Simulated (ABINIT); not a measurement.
## Plasmon poles against full frequency over many crystals

Which plasmon-pole model comes closest to full-frequency G0W0?

Gaps and energies not marked as measured are computed: ABINIT 10.8.3, plane waves, norm-conserving files.

The database entry behind the starting cell differs from later determinations by our own check (about 0.35 % long), so it need not match the best structure at ambient conditions.

**1. Method**

For each crystal the dynamic treatments share orbitals, mesh, bands and screening cutoff; contour deformation is the reference. Hartree-Fock needs neither empty bands nor screening.

One of the inputs, for PbI2 (P-3m1):

```
acell 3*1.0 Angstrom
rprim 
  4.554999999978 0.000000000005 0.000000000000
  -2.277499999993 3.944745714217 0.000000000000
  0.000000000000 0.000000000000 6.977000000000
ntypat 2
znucl 82 53
natom 3
typat 1 2 2
xred 
  0.000000000000 0.000000000000 0.000000000000
  0.333333333333 0.666666666667 0.265000000000
  0.666666666667 0.333333333333 0.735000000000
pp_dirpath "pseudos"
pseudos "Pb.upf, I.upf"
ecut 31
ngkpt 3 3 2
nshiftk 1
shiftk 0 0 0
kptopt 1
chksymbreak 0
istwfk *1
occopt 1
irdwfk 1
optdriver 4
nband 281
gwcalctyp 0
ecutsigx 31
symsigma 1
nkptgw 2
kptgw 
  0.0000000000 0.0000000000 0.5000000000
  0.0000000000 0.0000000000 0.0000000000
bdgw 
  12 17
  12 17
ecuteps 5.6
irdscr 1
ppmodel 1
indata_prefix "in"
outdata_prefix "out"
tmpdata_prefix "tmp"
```

**2. The crystals**

| crystal | space group | atoms | Å³/atom | start | mesh | bands | screening cutoff (eV) |
| --- | --- | --- | --- | --- | --- | --- | --- |
| PbI2 (P-3m1) | P-3m1 | 3 | 41.8 | PBE | 3×3×2 | 281 | 152.4 |
| CdS (Greenockite) | P6_3mc | 4 | 25.1 | PBE | 3×3×2 | 165 | 152.4 |
| TlBr (Fm-3m) | Fm-3m | 2 | 37.3 | LDA | 4×4×4 | 113 | 152.4 |
| NaF (Villiaumite) | Fm-3m | 2 | 12.3 | PBE | 6×6×6 | 216 | 304.8 |
| LiCl (Fm-3m) | Fm-3m | 2 | 17.0 | PBE | 6×6×6 | 292 | 304.8 |
| MgS (Niningerite) | Fm-3m | 2 | 17.6 | PBE | 4×4×4 | 56 | 152.4 |
| AlN (F-43m) | F-43m | 2 | 10.4 | PBE | 6×6×6 | 90 | 228.6 |

**3. Gaps on the mesh**

In eV.

| crystal | start | contour deformation | Godby-Needs | Hybertsen-Louie | von der Linden-Horsch | Engel-Farid | analytic continuation | COHSEX | Hartree-Fock |
| --- | --- | --- | --- | --- | --- | --- | --- | --- | --- |
| PbI2 (P-3m1) | 2.22 | 2.96 | 2.91 | 3.03 | 2.96 | 2.98 | 2.98 | 3.86 | 7.25 |
| CdS (Greenockite) | 1.18 | 1.97 | 2.01 | 2.15 | 1.98 | 1.95 | 1.75 | 2.75 | 8.23 |
| TlBr (Fm-3m) | 1.96 | 3.37 | 3.32 | 3.39 | 3.38 | 3.40 | 3.35 | 4.74 | 7.65 |
| NaF (Villiaumite) | 6.39 | 10.55 | 10.66 | 11.74 | 11.21 | 10.90 | 10.53 | 13.60 | 18.26 |
| LiCl (Fm-3m) | 6.28 | 9.00 | 9.04 | 9.32 | 9.29 | 9.24 | 9.03 | - | 15.06 |
| MgS (Niningerite) | 2.78 | 4.24 | 4.24 | 3.77 | 4.28 | 4.30 | 4.25 | 5.37 | 10.14 |
| AlN (F-43m) | 3.32 | 4.57 | 4.50 | 4.75 | 4.49 | 4.66 | 4.61 | - | 11.55 |

**4. Differences**

| treatment | crystals | mean change from contour deformation (eV) | least | most | mean change (% of the gap) |
| --- | --- | --- | --- | --- | --- |
| Godby-Needs | 7 | +0.002 | −0.06 | +0.11 | +0 |
| Hybertsen-Louie | 7 | +0.21 | −0.48 | +1.19 | +3 |
| von der Linden-Horsch | 7 | +0.13 | −0.07 | +0.66 | +1 |
| Engel-Farid | 7 | +0.11 | −0.02 | +0.35 | +1 |
| analytic continuation | 7 | −0.02 | −0.22 | +0.04 | −1 |
| COHSEX | 5 | +1.44 | +0.78 | +3.04 | +33 |
| Hartree-Fock | 7 | +5.92 | +4.28 | +7.71 | +146 |

**5. Results**

| Quantity | Value |
| --- | --- |
| crystals | 7 |
| nearest to contour deformation | Godby-Needs, +0.002 eV on average |
| farthest from contour deformation | Hartree-Fock, +5.92 eV on average |

Of the dynamic models, Godby-Needs lies nearest to contour deformation (0.05 eV mean absolute difference) and Hybertsen-Louie farthest (0.35 eV). Relative to its gap, CdS (Greenockite) responds most to analytic continuation: −0.22 eV on 1.97 eV. For von der Linden-Horsch the change grows with the gap (correlation 0.91). For Engel-Farid the change grows with the gap (correlation 0.99). The static limits are another matter: COHSEX lacks the factor Z, and Hartree-Fock has no screening at all. For CdS, PbI2 and TlBr: the many-body steps are scalar-relativistic: spin-orbit coupling is not in them. For PbI2 and TlBr: the norm-conserving file of at least one element keeps a d shell over frozen s and p shells of the same row. Exchange with those shells is missing from the self-energy, an error of 0.3 to 0.9 eV in cases checked, whose sign depends on which edge lies on those atoms. For PbI2 and TlBr: where an edge is built on 6p states of lead, bismuth or thallium, scalar-relativistic gaps usually stand too wide, by a few tenths to over one eV.

Measured cost of this study's runs, whether or not they are used above (ABINIT), on shared hosts:

| run | level | formula | atoms | k-mesh | cutoff | bands | screening cutoff | frequencies | hardware | runs | wall time |
| --- | --- | --- | --- | --- | --- | --- | --- | --- | --- | --- | --- |
| SCF | PBE | AlN | 2 | 8×8×8 | 36 Ha | – | – | – | 4 MPI ranks of Arm Neoverse V1 | 1 | 4.4 s |
| states at fixed density | PBE | AlN; LiCl | 2 | 6×6×6 | 33 Ha to 36 Ha | 98 to 300 | – | – | 4 MPI ranks of Arm Neoverse V1 | 2 | 13 to 35 s each |
| screening | PBE | AlN; LiCl | 2 | 6×6×6 | 33 Ha to 36 Ha | 12 to 292 | 8.4 Ha to 11.2 Ha | various | 4 MPI ranks of Arm Neoverse V1 | 18 | 5.5 s to 35 min each |
| G0W0 self-energy | PBE | AlN; LiCl | 2 | 6×6×6 | 33 Ha to 36 Ha | 12 to 292 | 8.4 Ha to 11.2 Ha | various | 4 MPI ranks of Arm Neoverse V1 | 26 | 3.3 to 66 s each |
| one-shot Hartree-Fock self-energy | Hartree-Fock on PBE | AlN; LiCl | 2 | 6×6×6 | 33 Ha to 36 Ha | 8 to 9 | – | – | 4 MPI ranks of Arm Neoverse V1 | 2 | 2.1 to 2.2 s each |
| states at fixed density | PBE | MgS | 2 | 4×4×4 | 38 Ha | 60 | – | – | 1 thread of Arm Neoverse V1 | 1 | 23 s |
| screening | PBE | MgS | 2 | 4×4×4 | 38 Ha | 16 to 56 | 5.6 Ha | various | 1 thread of Arm Neoverse V1 | 9 | 5.6 to 63 s each |
| G0W0 self-energy | PBE | MgS | 2 | 4×4×4 | 38 Ha | 16 to 56 | 5.6 Ha | various | 1 thread of Arm Neoverse V1 | 13 | 5.2 to 12 s each |
| one-shot SEX self-energy | PBE | MgS | 2 | 4×4×4 | 38 Ha | 56 | 5.6 Ha | – | 1 thread of Arm Neoverse V1 | 1 | 2.9 s |
| one-shot COHSEX self-energy | PBE | MgS | 2 | 4×4×4 | 38 Ha | 56 | 5.6 Ha | – | 1 thread of Arm Neoverse V1 | 1 | 3 s |
| one-shot Hartree-Fock self-energy | Hartree-Fock on PBE | MgS | 2 | 4×4×4 | 38 Ha | 12 | – | – | 1 thread of Arm Neoverse V1 | 1 | 2.6 s |
| states at fixed density | PBE | NaF | 2 | 6×6×6 | 38 Ha | 224 | – | – | 4 MPI ranks of AMD EPYC 7R43 (Zen 3) | 1 | 27 s |
| screening | PBE | NaF | 2 | 6×6×6 | 38 Ha | 26 to 216 | 11.2 Ha | various | 4 MPI ranks of AMD EPYC 7R43 (Zen 3) | 9 | 34 s to 31 min each |
| G0W0 self-energy | PBE | NaF | 2 | 6×6×6 | 38 Ha | 26 to 216 | 11.2 Ha | various | 4 MPI ranks of AMD EPYC 7R43 (Zen 3) | 13 | 9.4 to 44 s each |
| one-shot SEX self-energy | PBE | NaF | 2 | 6×6×6 | 38 Ha | 14 | 11.2 Ha | – | 4 MPI ranks of AMD EPYC 7R43 (Zen 3) | 1 | 4.2 s |
| one-shot COHSEX self-energy | PBE | NaF | 2 | 6×6×6 | 38 Ha | 14 | 11.2 Ha | – | 4 MPI ranks of AMD EPYC 7R43 (Zen 3) | 1 | 4.3 s |
| one-shot Hartree-Fock self-energy | Hartree-Fock on PBE | NaF | 2 | 6×6×6 | 38 Ha | 12 | – | – | 4 MPI ranks of AMD EPYC 7R43 (Zen 3) | 1 | 3.9 s |
| states at fixed density | LDA | TlBr | 2 | 4×4×4 | 27 Ha | 121 to 123 | – | – | 4 MPI ranks of Arm Neoverse V1 | 2 | 33 to 67 s each |
| screening | LDA | TlBr | 2 | 4×4×4 | 27 Ha | 19 to 113 | 5.6 Ha | various | 4 MPI ranks of Arm Neoverse V1 | 18 | 6.1 s to 2.4 min each |
| G0W0 self-energy | LDA | TlBr | 2 | 4×4×4 | 27 Ha | 19 to 113 | 5.6 Ha | various | 4 MPI ranks of Arm Neoverse V1 | 13 | 6.8 to 23 s each |
| one-shot SEX self-energy | LDA | TlBr | 2 | 4×4×4 | 27 Ha | 15 to 113 | 5.6 Ha | – | 4 MPI ranks of Arm Neoverse V1 | 2 | 3.3 s each |
| one-shot COHSEX self-energy | LDA | TlBr | 2 | 4×4×4 | 27 Ha | 15 to 113 | 5.6 Ha | – | 4 MPI ranks of Arm Neoverse V1 | 2 | 3.4 s each |
| one-shot Hartree-Fock self-energy | Hartree-Fock on LDA | TlBr | 2 | 4×4×4 | 27 Ha | 14 | – | – | 4 MPI ranks of Arm Neoverse V1 | 2 | 3 to 3.1 s each |
| states at fixed density | PBE | CdS | 4 | 3×3×2 | 47 Ha | 181 | – | – | 6 MPI ranks of Arm Neoverse N1 | 1 | 3.4 min |
| screening | PBE | CdS | 4 | 3×3×2 | 47 Ha | 38 to 165 | 5.6 Ha | various | 8 MPI ranks of Arm Neoverse N1 | 9 | 27 s to 12 min each |
| G0W0 self-energy | PBE | CdS | 4 | 3×3×2 | 47 Ha | 38 to 165 | 5.6 Ha | various | 8 MPI ranks of Arm Neoverse N1 | 13 | 8.7 to 22 s each |
| one-shot SEX self-energy | PBE | CdS | 4 | 3×3×2 | 47 Ha | 30 | 5.6 Ha | – | 4 MPI ranks × 2 threads of Arm Neoverse N1 | 1 | 8 s |
| one-shot COHSEX self-energy | PBE | CdS | 4 | 3×3×2 | 47 Ha | 30 | 5.6 Ha | – | 4 MPI ranks × 2 threads of Arm Neoverse N1 | 1 | 8.1 s |
| one-shot Hartree-Fock self-energy | Hartree-Fock on PBE | CdS | 4 | 3×3×2 | 47 Ha | 30 | – | – | 8 MPI ranks of Arm Neoverse N1 | 1 | 6.8 s |
| states at fixed density | PBE | PbI2 | 3 | 3×3×2 | 31 Ha | 309 | – | – | 8 MPI ranks of Intel Xeon Platinum 8259CL at 2.50GHz (Skylake/Cascade Lake) | 1 | 3.1 min |
| screening | PBE | PbI2 | 3 | 3×3×2 | 31 Ha | 37 to 281 | 5.6 Ha | various | 8 MPI ranks of Intel Xeon Platinum 8259CL at 2.50GHz (Skylake/Cascade Lake) | 9 | 10 s to 5.5 min each |
| G0W0 self-energy | PBE | PbI2 | 3 | 3×3×2 | 31 Ha | 37 to 281 | 5.6 Ha | various | 8 MPI ranks of Intel Xeon Platinum 8259CL at 2.50GHz (Skylake/Cascade Lake) | 13 | 10 to 46 s each |
| one-shot SEX self-energy | PBE | PbI2 | 3 | 3×3×2 | 31 Ha | 281 | 5.6 Ha | – | 8 MPI ranks of Intel Xeon Platinum 8259CL at 2.50GHz (Skylake/Cascade Lake) | 1 | 4.8 s |
| one-shot COHSEX self-energy | PBE | PbI2 | 3 | 3×3×2 | 31 Ha | 281 | 5.6 Ha | – | 8 MPI ranks of Intel Xeon Platinum 8259CL at 2.50GHz (Skylake/Cascade Lake) | 1 | 5.1 s |
| one-shot Hartree-Fock self-energy | Hartree-Fock on PBE | PbI2 | 3 | 3×3×2 | 31 Ha | 18 | – | – | 8 MPI ranks of Intel Xeon Platinum 8259CL at 2.50GHz (Skylake/Cascade Lake) | 1 | 4.3 s |

Each time is that of one step. Some steps read the files of earlier runs, which need not all be listed here.

[Logs are printed without paths, hosts, clocks, repeated set-up lines and the standing remarks that a program may print on its own settings, such as how far it seeks lower states.]

[Left out beforehand: crystals with runaway screening, known faults of the files or negative or very small gaps, and measured values struck by readers.]

[Hosts, paths, dates, database ids (printed as entryN), source tags and the programs' standing remarks are cut or masked in the printed files.]
